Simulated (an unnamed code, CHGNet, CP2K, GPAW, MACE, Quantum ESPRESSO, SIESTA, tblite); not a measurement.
# I-4 (COD entry) Al2CdS4, size series (56 atoms): one structure in several programs

Wanted: errors of other methods on I-4 (COD entry) Al2CdS4, size series (56 atoms). A plane-wave run serves as the reference.

Calculated with Quantum ESPRESSO 7.5; Kohn-Sham DFT, PBE, SSSP efficiency 1.3.0 pseudopotentials, plane waves.

### Step 1. The structure

The cell holds 56 atoms: 16 Al, 8 Cd and 32 S. Cell: a = 11.128 Å, b = 11.128 Å, c = 10.320 Å, α = 90.0°, β = 90.0°, γ = 90.0°. It derives from Al2CdS4 (I-4 (measured, COD)), repeated 2×2×1. I-4 (COD entry) Al2CdS4 (cell 5.564, 5.564, 10.32, 90, 90, 90), 2 x 2 x 1 conventional cells; every coordinate displaced by a Gaussian of 0.08 Å. Then every atom was moved at random, 0.03 Å r.m.s. a Cartesian component.

### Step 2. Plane-wave reference

Contents of pw.in:

```
&control
  calculation = 'scf'
  pseudo_dir = './pseudo'
  outdir = './tmp'
  disk_io = 'none'
  tprnfor = .true.
  tstress = .true.
/
&system
  ibrav = 0
  nat = 56
  ntyp = 3
  ecutwfc = 45
  ecutrho = 360
  nosym = .true.
  occupations = 'smearing'
  smearing = 'fd'
  degauss = 0.003675
/
&electrons
  conv_thr = 2.8e-07
  electron_maxstep = 100
  mixing_beta = 0.2
  mixing_mode = 'local-TF'
  diagonalization = 'david'
/
ATOMIC_SPECIES
Al 26.982 Al.upf
Cd 112.414 Cd.upf
S 32.060 S.upf
CELL_PARAMETERS angstrom
11.12800 0.00000 0.00000
0.00000 11.12800 0.00000
0.00000 0.00000 10.32000
ATOMIC_POSITIONS crystal
Al 0.00872 0.25071 0.25284
Al 0.24665 0.00040 0.74799
Al 0.01160 0.00698 0.99187
Al 0.24722 0.25554 0.48837
Cd 0.25097 0.25335 0.99457
Cd 0.99939 0.99452 0.50266
S 0.13951 0.11662 0.12593
S 0.38150 0.38727 0.12199
S 0.12369 0.38496 0.86540
S 0.36359 0.12634 0.86974
S 0.36264 0.36960 0.61847
S 0.11499 0.13443 0.60983
[... 40 atom lines left out ...]
S 0.88075 0.85474 0.62214
S 0.62473 0.63570 0.62062
S 0.86511 0.61835 0.35976
S 0.63138 0.87205 0.37138
K_POINTS gamma
```

The run is started by

```bash
OMP_NUM_THREADS=1 mpirun -np 4 pw.x -in pw.in > output.txt
```

The log of the run:

```text
Program PWSCF
     gamma-point specific algorithms are used
     one sub-group per band group will be used
     scalapack distributed-memory algorithm (size of sub-group:  2*  2 procs)
     Parallelization info
     sticks:   dense  smooth     PW     G-vecs:    dense   smooth      PW
     Min        3160    1578    393               248648    87877   10985
     Max        3162    1580    398               248661    87888   10990
     Sum       12645    6317   1581               994625   351535   43949
     bravais-lattice index     =            0
     lattice parameter (alat)  =      21.0289  a.u.
     unit-cell volume          =    8624.0354 (a.u.)^3
     number of atoms/cell      =           56
     number of atomic types    =            3
[... lines left out ...]
     scf convergence threshold =      2.8E-07
[... lines left out ...]
     number of k points=     1  Fermi-Dirac smearing, width (Ry)=  0.0037
[... lines left out ...]
     total energy              =   -2384.78154660 Ry
[... lines left out ...]
     total energy              =   -2383.93297342 Ry
[... lines left out ...]
     total energy              =   -2384.33615436 Ry
[... lines left out ...]
     c_bands:  1 eigenvalues not converged
[... lines left out ...]
     total energy              =   -2384.35430333 Ry
[... lines left out ...]
     total energy              =   -2384.35430329 Ry
[... lines left out ...]
    -8.7292  -8.4762  -8.3101  -8.2924  -8.2290  -8.2143  -8.1541  -8.1032
    -8.0568  -7.9890  -7.9195  -7.8574  -7.8440  -7.7841  -7.7563  -7.7549
    -7.6854  -7.6583  -7.5797  -7.5716  -7.4965  -7.4361  -7.3998  -7.2897
[...]
8.5160   8.5656   8.5912   8.6303   8.6676   8.6784   8.7642   8.8033
     8.8254   8.9229   8.9785   9.0458   9.1245   9.1519   9.1771   9.2881
     9.4282   9.4718
     the Fermi energy is     5.4622 ev
!    total energy              =   -2384.35430327 Ry
     estimated scf accuracy    <       0.00000015 Ry
     smearing contrib. (-TS)   =      -0.00000000 Ry
     internal energy E=F+TS    =   -2384.35430327 Ry
     The total energy is F=E-TS. E is the sum of the following terms:
     one-electron contribution =    -536.68273023 Ry
     hartree contribution      =     465.64281158 Ry
     xc contribution           =    -655.44649878 Ry
     ewald contribution        =   -1103.30011042 Ry
     one-center paw contrib.   =    -554.56777542 Ry
     convergence has been achieved in  19 iterations
     Forces acting on atoms (cartesian axes, Ry/au):
     atom    1 type  1   force =    -0.04202165   -0.02624216   -0.02794891
     atom    2 type  1   force =    -0.02968858    0.02620984   -0.00091119
     atom    3 type  1   force =    -0.00792592   -0.03250876    0.00738044
[...]
atom   55 type  3   force =     0.00411252    0.07075190   -0.00764903
     atom   56 type  3   force =    -0.01040448   -0.04113106   -0.04136073
     Total force =     0.638557     Total SCF correction =     0.000592
     Computing stress (Cartesian axis) and pressure
          total   stress  (Ry/bohr**3)                   (kbar)     P=       10.73
   0.00003720   0.00004512  -0.00000906            5.47        6.64       -1.33
   0.00004512   0.00004858   0.00004288            6.64        7.15        6.31
  -0.00000906   0.00004288   0.00013295           -1.33        6.31       19.56
     Message from routine punch:
     Nothing written, as per user request (disk_io='none')
```

It took 2.4 min on 4 MPI ranks of Arm Neoverse V2, shared host; peak memory 3.1 GiB; 9.5 min of CPU time.

Banners, paths, timers and routine set-up lines are dropped from the logs unmarked, and long logs keep their key lines alone; longer cuts are marked.

Numbers from this run:

```
r.m.s. force component                           : 1.267 eV/Å
longest force                                    : 4.471 eV/Å
pressure                                         : 1.073 GPa
gap (highest filled to lowest empty level) : 2.17 eV
```

### Step 3. Structure statistics

Pair distribution functions g(r), in bins of 0.2 Å:

```csv
r (Å),total,S-S,S-Al,S-Cd,Al-Al,Al-Cd,Cd-Cd
2.00,0.15,0.00,0.47,0.00,0.00,0.00,0.00
2.20,1.30,0.00,3.38,1.17,0.00,0.00,0.00
2.40,3.40,0.00,6.44,7.92,0.00,0.00,0.00
2.60,0.65,0.00,1.07,1.82,0.00,0.00,0.00
2.80,0.04,0.00,0.12,0.00,0.00,0.00,0.00
3.00,0.00,0.00,0.00,0.00,0.00,0.00,0.00
3.20,0.00,0.00,0.00,0.00,0.00,0.00,0.00
3.40,0.08,0.25,0.00,0.00,0.00,0.00,0.00
3.60,1.23,2.65,0.00,0.00,2.10,2.42,0.00
3.80,2.72,5.18,0.00,0.00,4.96,7.65,0.00
4.00,2.21,4.45,0.12,0.36,1.77,6.29,0.00
4.20,0.91,0.46,1.28,1.77,0.00,0.68,0.00
4.40,1.54,0.00,3.46,2.46,0.00,0.00,0.00
4.60,1.79,0.00,3.30,4.41,0.00,0.00,0.00
4.80,0.49,0.04,1.19,0.53,0.00,0.00,0.00
5.00,0.20,0.23,0.08,0.00,0.00,1.25,0.00
5.20,0.37,0.85,0.00,0.00,0.14,1.01,0.00
5.40,0.43,0.81,0.00,0.00,1.35,0.14,2.13
5.60,0.86,1.08,0.50,0.37,1.90,0.00,6.09
5.80,1.23,0.24,2.02,2.65,0.72,0.00,0.00
6.00,1.08,0.00,2.28,2.06,0.00,0.00,0.00
6.20,0.34,0.18,0.55,0.42,0.31,0.00,0.40
6.40,1.05,1.71,0.12,0.00,3.85,0.10,6.16
6.60,1.92,3.33,0.54,0.36,3.91,2.08,5.49
6.80,1.86,2.78,0.90,0.90,3.19,3.10,0.00
7.00,0.84,0.64,1.25,1.01,0.32,0.32,0.00
7.20,0.96,0.02,1.81,2.14,0.08,0.00,0.00
7.40,0.58,0.52,0.60,0.66,0.00,1.29,0.00
```

Bonds by pair of elements; cutoffs follow the first minimum of g(r), held within bounds set by covalent radii, and pairs that aren't listed don't count as bonded (cutoffs were set anew for this text, so counts can differ from the run's own analysis):

| pair A-B | cutoff (Å) | bonds | mean length (Å) | spread (Å) | shortest (Å) | B about A | A about B |
| --- | --- | --- | --- | --- | --- | --- | --- |
| S-Al | 3.01 | 64 | 2.36 | 0.127 | 2.04 | 2 | 4 |
| S-Cd | 3.02 | 32 | 2.42 | 0.093 | 2.23 | 1 | 4 |

How many atoms have how many bonded neighbours:

```csv
element,mean,3,4
Al,4,0,16
Cd,4,0,8
S,3,32,0
```

Rings of the network by King's shortest-path rule, up to 12 atoms, one path for each pair of neighbours; H, halogens, alkali and alkaline-earth atoms are left out, and the last column divides by all other atoms, bonded or not:

| ring size (atoms) | rings | per network atom |
| --- | --- | --- |
| 6 | 32 | 0.571 |
| 8 | 16 | 0.286 |

### Step 4. The other programs

The programs:
- CHGNet: machine-learned potential, published weights.
- CP2K 2026.2: Gaussian basis with GTH pseudopotentials and a plane-wave density; labels give functional, basis (MOLOPT sets; SR short-range, UZH the newer set with its own potentials), grid cutoff/relative cutoff and solver (OT: orbital transformation; TRS4, TC2, SIGN: linear-scaling purification with its sparsity filter), or its built-in tight binding.
- GPAW 26.7.0: PAW with atomic orbitals (LCAO), plane waves or a real-space grid of spacing h.
- MACE: machine-learned potential, published weights.
- Quantum ESPRESSO 7.5: plane waves; labels (QE) give functional, pseudopotential set and cutoffs of waves/density.
- SIESTA 5.4.2: numerical atomic orbitals, whose automatically made sets are far from complete, with PseudoDojo norm-conserving potentials that we converted to its format (checked against plane waves on the same files for H, C, O, Si, Ge and Ca alone); labels give functional, basis size, energy shift and mesh cutoff.
- tblite 0.8.0: extended tight binding, driven from Python.

All use the same cell and atoms; the electronic-structure runs use the same k-mesh, and an electronic temperature of 580 K (0.05 eV) where levels are smeared.

Differences are against the plane-wave reference, forces as r.m.s. over components; share is that over the reference's r.m.s. force, slope the least-squares factor from reference forces to these. Total energies of different programs have different zeros and aren't compared.

```csv
run,"Δ force, r.m.s. (meV/Å)",share (%),slope,Δ pressure (GPa),Δ gap (eV),cores,CPU time,memory (GiB)
reference,-,-,-,-,-,4,9.5 min,3.1
CHGNet 0.3.0 potential,192,15.1,0.903,0.238,-,1,-,-
"CP2K GFN1-xTB, diagonalisation",673,53.1,0.787,-19.4,-,1,-,-
"CP2K PBE+D4, DZVP-MOLOPT-SR, 350/50 Ry, diagonalisation",73.1,5.77,1.035,-1.79,-0.0546,2,-,-
"CP2K PBE, DZVP-MOLOPT (SR for Al, Cd), 350/50 Ry, diagonalisation",60.4,4.77,1.033,0.389,-0.0495,2,-,-
"CP2K PBE, DZVP-MOLOPT-SR, 244/50 Ry, diagonalisation (coarse)",71.5,5.65,1.035,0.408,-0.0546,2,-,-
"CP2K PBE, DZVP-MOLOPT-SR, 350/30 Ry, diagonalisation (coarse)",71.4,5.64,1.035,0.415,-0.0545,2,-,-
"CP2K PBE, DZVP-MOLOPT-SR, 350/50 Ry, diagonalisation",71.3,5.63,1.035,0.41,-0.0546,2,-,-
"CP2K PBE, DZVP-MOLOPT-SR, 489/50 Ry, diagonalisation",71.0,5.60,1.035,0.41,-0.0546,2,-,-
"CP2K PBE, SZV-MOLOPT-SR, 350/50 Ry, diagonalisation (coarse)",309,24.4,1.172,1.40,-0.439,1,-,-
"CP2K PBE, TZV2P-UZH, 350/50 Ry, diagonalisation",35.1,2.77,1.010,0.0606,-0.0096,4,-,-
"CP2K PBEsol, PBE potentials, DZVP-MOLOPT-SR, 350/50 Ry, diagonalisation",53.5,4.22,0.992,-1.09,-0.149,2,-,-
"CP2K r2SCAN, SCAN potentials, DZVP-UZH(SCAN), 600/50 Ry, diagonalisation",115,9.05,1.047,-1.56,0.379,4,-,-
"GPAW PBE, LCAO dzp, h 0.2 Å",101,7.93,1.014,-,-0.0348,1,-,-
"GPAW PBE, LCAO dzp, h 0.2 Å, other mixer settings",103,8.12,1.013,-,-0.0352,1,-,-
"GPAW PBE, LCAO dzp, h 0.25 Å (coarse)",107,8.45,1.016,-,-0.0317,1,-,-
"GPAW PBE, LCAO szp(dzp), h 0.2 Å (coarse)",206,16.3,1.015,-,-0.105,1,-,-
MACE MP-0b3 medium potential,51.0,4.02,1.003,-0.281,-,1,-,-
MACE MPA-0 medium potential,51.8,4.09,1.024,0.0471,-,1,-,-
"QE PBE+D3(BJ), sssp-1.3.0-efficiency, 45/360 Ry",5.67,0.447,1.001,-2.16,0,4,9.5 min,3.1
"QE PBE, sg15-1.2, 60/240 Ry (coarse)",3.45,0.272,1.000,-0.059,2.0e-4,4,8.4 min,1.6
"SIESTA BLYP, PBE potentials, DZP, shift 0.01 Ry, mesh 300 Ry",156,12.3,1.046,3.44,0.199,1,-,-
"SIESTA PBE, DZ, shift 0.01 Ry, mesh 300 Ry (coarse)",252,19.9,1.101,3.18,-0.415,1,-,-
"SIESTA PBE, DZP, shift 0.01 Ry, mesh 300 Ry",120,9.50,1.011,0.125,0.145,1,-,-
"SIESTA PBE, SZP, shift 0.01 Ry, mesh 300 Ry (coarse)",345,27.2,1.023,1.95,0.178,1,-,-
"SIESTA PBE, TZP, shift 0.01 Ry, mesh 300 Ry",99.8,7.88,1.013,-0.190,0.103,2,-,-
tblite GFN1-xTB,281,22.2,0.920,-1.51,-,1,-,-
tblite GFN2-xTB,349,27.6,0.820,-3.67,-,1,-,-
```

Rows marked coarse were listed beforehand as settings not expected to be converged; some can still land near the reference.

CPU time is summed over cores on a shared host, where runs went side by side, so it is rough. Memory under MPI is the largest rank's times the ranks.

Mean charges by element (e), by run and scheme:

```csv
run,scheme,Al,Cd,S
"CP2K GFN1-xTB, diagonalisation",Mulliken,+0.85,+1.39,-0.77
"CP2K PBE+D4, DZVP-MOLOPT-SR, 350/50 Ry, diagonalisation",Mulliken,+0.34,-0.09,-0.15
"CP2K PBE, DZVP-MOLOPT (SR for Al, Cd), 350/50 Ry, diagonalisation",Mulliken,+0.27,-0.32,-0.05
"CP2K PBE, DZVP-MOLOPT-SR, 244/50 Ry, diagonalisation",Mulliken,+0.34,-0.09,-0.15
"CP2K PBE, DZVP-MOLOPT-SR, 350/50 Ry, diagonalisation",Mulliken,+0.34,-0.09,-0.15
"CP2K PBE, DZVP-MOLOPT-SR, 489/50 Ry, diagonalisation",Mulliken,+0.34,-0.09,-0.15
"CP2K PBE, TZV2P-UZH, 350/50 Ry, diagonalisation",Mulliken,+0.60,+0.87,-0.52
"CP2K PBEsol, PBE potentials, DZVP-MOLOPT-SR, 350/50 Ry, diagonalisation",Mulliken,+0.32,-0.18,-0.12
"CP2K r2SCAN, SCAN potentials, DZVP-UZH(SCAN), 600/50 Ry, diagonalisation",Mulliken,+0.57,+0.64,-0.44
"SIESTA BLYP, PBE potentials, DZP, shift 0.01 Ry, mesh 300 Ry",Hirshfeld,+0.21,+0.45,-0.21
"SIESTA PBE, DZP, shift 0.01 Ry, mesh 300 Ry",Hirshfeld,+0.17,+0.44,-0.20
"SIESTA PBE, TZP, shift 0.01 Ry, mesh 300 Ry",Hirshfeld,+0.18,+0.44,-0.20
tblite GFN1-xTB,Mulliken,+0.21,+0.24,-0.17
tblite GFN2-xTB,Mulliken,+0.50,+0.29,-0.32
```

Within one program, basis, potentials and functional, energies share a zero. Each run against its twin at the usual cutoff or grid and solver:

```
                                                 run                                        twin  Δ energy (meV/atom)  Δ force, r.m.s. (meV/Å)
CP2K PBE, DZVP-MOLOPT-SR, 244/50 Ry, diagonalisation  DZVP-MOLOPT-SR, 350/50 Ry, diagonalisation               0.0369                     8.38
CP2K PBE, DZVP-MOLOPT-SR, 350/30 Ry, diagonalisation  DZVP-MOLOPT-SR, 350/50 Ry, diagonalisation              -0.0565                     1.44
CP2K PBE, DZVP-MOLOPT-SR, 489/50 Ry, diagonalisation  DZVP-MOLOPT-SR, 350/50 Ry, diagonalisation               0.0021                     4.81
   GPAW PBE, LCAO dzp, h 0.2 Å, other mixer settings                           LCAO dzp, h 0.2 Å              -1.0e-4                     4.05
                        GPAW PBE, LCAO dzp, h 0.25 Å                           LCAO dzp, h 0.2 Å                 97.4                     32.2
```

### Step 5. Summary of results

| Quantity | Value |
| --- | --- |
| reference r.m.s. force component | 1.27 eV/Å |
| nearest in forces | QE PBE, sg15-1.2, 60/240 Ry (coarse), 0.27 % |
| farthest in forces | CP2K GFN1-xTB, diagonalisation, 53 % |

The PBE runs in local orbitals, coarse settings apart, differ by 2.8 % (CP2K PBE, TZV2P-UZH, 350/50 Ry, diagonalisation) to 9.5 % (SIESTA PBE, DZP, shift 0.01 Ry, mesh 300 Ry); basis, grid and potentials can all enter. Tight binding differs by 22 % (tblite GFN1-xTB) to 53 % (CP2K GFN1-xTB, diagonalisation); it is another model, with fitted parameters of its own, and the xTB methods hold dispersion. Machine-learned potentials differ by 4.0 % (MACE MP-0b3 medium potential) to 15 % (CHGNet 0.3.0 potential); they were trained on other programs' data. In the reference's own program, potentials and cutoffs, a change of model alone moves forces by 0.45 % (QE PBE+D3(BJ), sssp-1.3.0-efficiency, 45/360 Ry). Other rows with another functional or a dispersion term differ by 4.2 % (CP2K PBEsol, PBE potentials, DZVP-MOLOPT-SR, 350/50 Ry, diagonalisation) to 12 % (SIESTA BLYP, PBE potentials, DZP, shift 0.01 Ry, mesh 300 Ry), which mixes the change of model with differences of basis and potentials, some of them made for another functional. CP2K GFN1-xTB, diagonalisation needed 72 SCF steps. Runs with settings chosen to be coarse differ by 0.27 % (QE PBE, sg15-1.2, 60/240 Ry) to 27 % (SIESTA PBE, SZP, shift 0.01 Ry, mesh 300 Ry), their programs' other errors included. CP2K PBE, SZV-MOLOPT-SR, 350/50 Ry, diagonalisation stiffens the forces by a factor of 1.17 while following their directions (correlation 0.989). At the same functional, gaps differ from the reference's 2.17 eV by between -0.44 and +0.18 eV. These are spacings on the run's k-points, which needn't hold the band edges. In pressure, SIESTA PBE, DZ, shift 0.01 Ry, mesh 300 Ry misses by +3.2 GPa, at the same functional. Charges hang on model, scheme and program or settings: among these rows the mean for Cd runs from -0.32 to +1.39 e, even in sign. In the reference: filled and empty levels are parted by 2.17 eV on the run's k-points; the mesh holds the band edges only if they fold onto it, so the gap at this level can be narrower or closed, while semilocal functionals tend to narrow gaps against experiment. In the reference: first main peaks of g(r), for some of the pairs, lie near 3.79 Å (S-S), 2.36 Å (S-Al), 2.40 Å (S-Cd), 3.79 Å (Al-Al) and 3.87 Å (Al-Cd). Periodic xTB results under one method name differ between programs and library versions. The potentials hold different valence shells: 336 electrons in the reference, 400 in SIESTA and 528 in Quantum ESPRESSO with SG15; this bears on differences. The reference's pressure holds the uncorrected Pulay stress of its 45 Ry basis, so small pressure differences, and their order, may be the reference's own error. Machine-learned potentials mimic data converged in k, so the reference's own k-point error enters their differences. The electronic-structure runs sample only Γ, in a cell whose shortest periodic width is 10 Å.

[Also dropped from logs without a mark: logging warnings of Python, and SIESTA's first energy breakdown and zero terms.]

[Logs are printed without paths, hosts, clocks, repeated set-up lines and the standing remarks that a program may print on its own settings, such as how far it seeks lower states.]

[Hosts, paths, dates, database ids (printed as entryN), source tags and the programs' standing remarks are cut or masked in the printed files.]
